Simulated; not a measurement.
# Effective band structure of WSi2 with Al on a Si site, part 3 of 3

Wanted: the spectral function A(k,E) of WSi2 with Al on a Si site along the parent's path. Spin–orbit coupling is left out of the bands throughout.

DFT, PBE, plane-wave PAW, default files, scalar-relativistic.

So far. Step 2 (The host crystal): At this lattice the functional leaves a pressure of 3.3 GPa, which widens the bands against the functional's own equilibrium. Step 2 (The host crystal): The run ends at a pressure of 3.30 GPa, with forces up to 0.043 eV/Å.

### 4. Effective bands (continued)

The intensity has structure finer than the step of the table below, so its rows give means over 1 eV, whole bins alone (the curve runs from -15.4 to 1.43 eV). Peaks (eV: height): W L-beta5 -2.4: 100.0; Si K-beta -5.8: 54.6, -2.2: 99.9; Si K-beta, E along x -5.8: 55.3, -2.2: 101; Si K-beta, E along y -5.8: 55.3, -2.2: 101; Si K-beta, E along z -5.8: 53.2, -2.3: 99.3.

Shapes are the site's partial DOS without matrix elements, which overweights lines from ligand s bands. Table of intensity by emission energy less the core level's binding energy, zero at the Fermi level; means over each step; 7 of 11 lines; values in % of the unpolarised maximum:

| emission energy less the core level's binding energy (eV) | W L-beta5 | Si K-beta | Si K-beta, E along x | Si K-beta, E along y | Si K-beta, E along z | Si L2,3 | Al K-beta |
| --- | --- | --- | --- | --- | --- | --- | --- |
| -14 | 8.65 | 1.02 | 1.02 | 1.02 | 1.02 | 1.98 | 1.32 |
| -13 | 11.0 | 3.46 | 3.53 | 3.53 | 3.32 | 23.7 | 6.11 |
| -12 | 14.2 | 8.26 | 8.46 | 8.46 | 7.86 | 41.3 | 13.8 |
| -11 | 18.6 | 13.4 | 14.2 | 14.2 | 11.8 | 57.0 | 19.0 |
| -10 | 24.2 | 18.1 | 18.5 | 18.5 | 17.4 | 68.8 | 22.4 |
| -9 | 30.5 | 21.4 | 18.1 | 18.1 | 28.0 | 90.5 | 22.0 |
| -8 | 37.4 | 22.3 | 18.3 | 18.3 | 30.3 | 64.2 | 18.9 |
| -7 | 45.4 | 28.7 | 25.7 | 25.7 | 34.7 | 30.0 | 17.9 |
| -6 | 55.6 | 49.1 | 48.5 | 48.5 | 50.3 | 16.4 | 34.0 |
| -5 | 68.4 | 43.5 | 43.1 | 43.1 | 44.2 | 22.8 | 33.2 |
| -4 | 83.6 | 43.4 | 45.5 | 45.5 | 39.2 | 34.9 | 30.4 |
| -3 | 96.4 | 59.0 | 58.7 | 58.7 | 59.6 | 34.2 | 36.4 |
| -2 | 98.2 | 85.2 | 86.5 | 86.5 | 82.6 | 26.9 | 82.8 |
| -1 | 85.7 | 30.7 | 31.0 | 31.0 | 30.1 | 9.16 | 48.2 |
| 0 | 65.9 | 8.80 | 8.94 | 8.94 | 8.19 | 1.24 | 12.5 |

Table of broadened DOS, unweighted empty DOS by E, zero at the Fermi level; read off at these points:

| E (eV) | broadened DOS, unweighted empty DOS (states/eV/cell) |
| --- | --- |
| -0.93 | 6.6e-5 |
| -0.82 | 4.3e-4 |
| -0.62 | 0.0105 |
| -0.53 | 0.0382 |
| -0.42 | 0.115 |
| -0.23 | 0.582 |
| -0.12 | 0.993 |
| -0.03 | 1.42 |
| 0.17 | 1.90 |
| 0.28 | 1.95 |
| 0.38 | 2.04 |
| 0.57 | 2.78 |
| 0.68 | 3.42 |
| 0.78 | 4.11 |
| 0.97 | 5.24 |
| 1.07 | 5.59 |
| 1.27 | 6.08 |
| 1.38 | 6.45 |
| 1.48 | 7.02 |
| 1.68 | 8.71 |
| 1.77 | 9.66 |
| 1.88 | 10.6 |
| 2.08 | 12.5 |
| 2.17 | 13.3 |
| 2.27 | 14.0 |
| 2.48 | 15.5 |
| 2.58 | 16.7 |
| 2.67 | 18.1 |
| 2.88 | 19.9 |
| 2.98 | 19.9 |

Recipe: projected DOS times atomic cross section and asymmetry factor (unpolarised light, 54.7° from the beam), occupied states only, Fermi edge at 300 K, a Lorentzian width of 0.1 eV growing by 0 eV per eV of binding energy, and a resolution of 0.45 eV. Curves are cut 10 eV under the photon energy, above any shell that the free atom's threshold puts out of reach, or at the lower edge of the window: 11.2 eV at 21.2 eV, 15.4 eV at 100 eV, 15.4 eV at 150 eV, 15.4 eV at 1486.7 eV and 15.4 eV at 5414.7 eV. A star in tables and legends marks shells that hold the states left over by the projection (1.7 % of the filled ones), a stand-in for orbitals that the files don't project on. Matrix elements of the solid and inelastic losses aren't modelled, nor non-dipole terms, which matter above 3 keV.

Share of each shell in the spectrum's area (%), by photon energy:

| shell | 21.2 eV | 100 eV | 150 eV | 1486.7 eV | 5414.7 eV |
| --- | --- | --- | --- | --- | --- |
| Si 3s | 0.8 | 17.6 | 26.8 | 12.0 | 11.1 |
| Si 3p | 2.3 | 37.2 | 50.8 | 4.5 | 1.3 |
| W 6s | 0.0 | 0.5 | 1.0 | 1.4 | 3.4 |
| W 5d | 96.5 | 42.8 | 19.0 | 81.3 | 83.1 |

States with weight above 0.08 nearest the zero at Γ of the zone, within the window kept, -9.0 to 3.6 eV (levels that the program groups as degenerate share a row):

| E (eV) | weight, total |
| --- | --- |
| -3.21 | 0.58 |
| -3.08 | 0.31 |
| -2.99 | 0.99 |
| -2.50 | 1.71 |
| -2.35 | 0.12 |
| -2.17 | 0.13 |
| 0.93 | 0.95 |
| 3.18 | 0.83 |
| 3.19 | 0.49 |
| 3.29 | 0.26 |

States with weight above 0.08 nearest the zero at X of the zone, within the window kept, -9.0 to 3.6 eV (levels that the program groups as degenerate share a row):

| E (eV) | weight, total |
| --- | --- |
| -4.46 | 0.46 |
| -2.91 | 0.97 |
| -1.34 | 0.97 |
| 3.10 | 0.50 |
| 3.25 | 0.38 |
| 3.29 | 0.09 |
| 3.31 | 0.49 |
| 3.44 | 0.45 |
| 3.47 | 0.49 |
| 3.52 | 0.41 |

States with weight above 0.08 nearest the zero at P of the zone, within the window kept, -9.0 to 3.6 eV (levels that the program groups as degenerate share a row):

| E (eV) | weight, total |
| --- | --- |
| -2.70 | 0.50 |
| -2.51 | 0.27 |
| -2.28 | 0.20 |
| -2.09 | 0.95 |
| -2.04 | 0.82 |
| -1.68 | 0.18 |
| 0.38 | 0.49 |
| 0.73 | 0.47 |
| 3.25 | 0.49 |
| 3.34 | 0.45 |

States with weight above 0.08 nearest the zero at N of the zone, within the window kept, -9.0 to 3.6 eV (levels that the program groups as degenerate share a row):

| E (eV) | weight, total |
| --- | --- |
| -2.51 | 0.11 |
| -2.49 | 0.25 |
| -2.48 | 0.25 |
| -2.46 | 0.25 |
| -2.45 | 0.50 |
| -2.38 | 0.46 |
| -2.28 | 0.11 |
| -0.12 | 0.50 |
| -0.12 | 0.25 |
| -0.08 | 0.25 |

The largest force component on a free atom is 0.018 eV/Å, so the atoms are at rest for these settings too. At the Fermi level the DOS is 5.41 states/eV a cell, and on the broadened curves W 5d holds 85 % of the total there.

### 5. Outcome

| Item | Value |
| --- | --- |
| least gap of the main run, on its meshes and path | under 0.05 eV or none |
| weight of the stored levels near the edges (6 eV each way at most) held by levels of under half a state | 47 %, in 19.4 levels a point |
| strongest listed peak within 13 eV of the zero, at 1486.7 eV | 2.2 eV binding, mostly W 5d |
| strongest listed peak within 13 eV of the zero, at 21.2 eV | 2.2 eV binding, mostly W 5d |
| W 5d centre of the filled part | -3.24 eV (5.5 states an atom) |

**Reading.** In WSi2 with Al on a Si site, 36 % of the unfolded weight of the stored levels near the edges (6 eV each way at most) lies in levels of weight 0.8 or more, which follow one band of the small cell, and 47 % in levels under 0.5 (counting the strongest levels, 40 or so a point); close or degenerate levels can share a band's weight without a visible splitting, and the cell has no clear gap on its mesh. At 21.2 eV the valence spectrum has its highest listed peaks within 10.8 eV at 0.4 eV (W 5d) and 2.2 eV (W 5d). At 1486.7 eV the valence spectrum has its highest listed peaks within 13 eV at 0.5 eV (W 5d) and 2.2 eV (W 5d). The shell named is the one with most of the intensity, cross sections included, not always the one with most states there. Spin–orbit coupling is left out, which matters for the heavy atoms here. Point labels of the unfolded spectra are those of the small cell's ideal zone; band tables of other cells use their own zones, and a strained cell shifts the points a little. One cell of 24 atoms and one direction of each star were sampled; over many such cells the split levels would merge into broadened bands.

Wall times of the underlying runs (PBE, cutoff 420 eV), all on 2 threads of Arm Neoverse V1, shared host:

| run | formula | atoms | k-mesh | wall time |
| --- | --- | --- | --- | --- |
| SCF | Si2W | 3 | 10×10×10 | 2.4 s |
| relaxation of atoms | AlSi15W8 | 24 | 6×6×4 | 2.7 min |
| SCF, states at listed k-points and DOS | AlSi15W8 | 24 | 6×6×4 | 3.4 min |

[Hosts, paths, dates, database ids (printed as entryN), source tags and the programs' standing remarks are cut or masked in the printed files.]

[Maps of the electrostatic potential energy from the program leave out the sawtooth potential of an applied field or a dipole correction, so their vacuum need not be flat; work functions include it.]
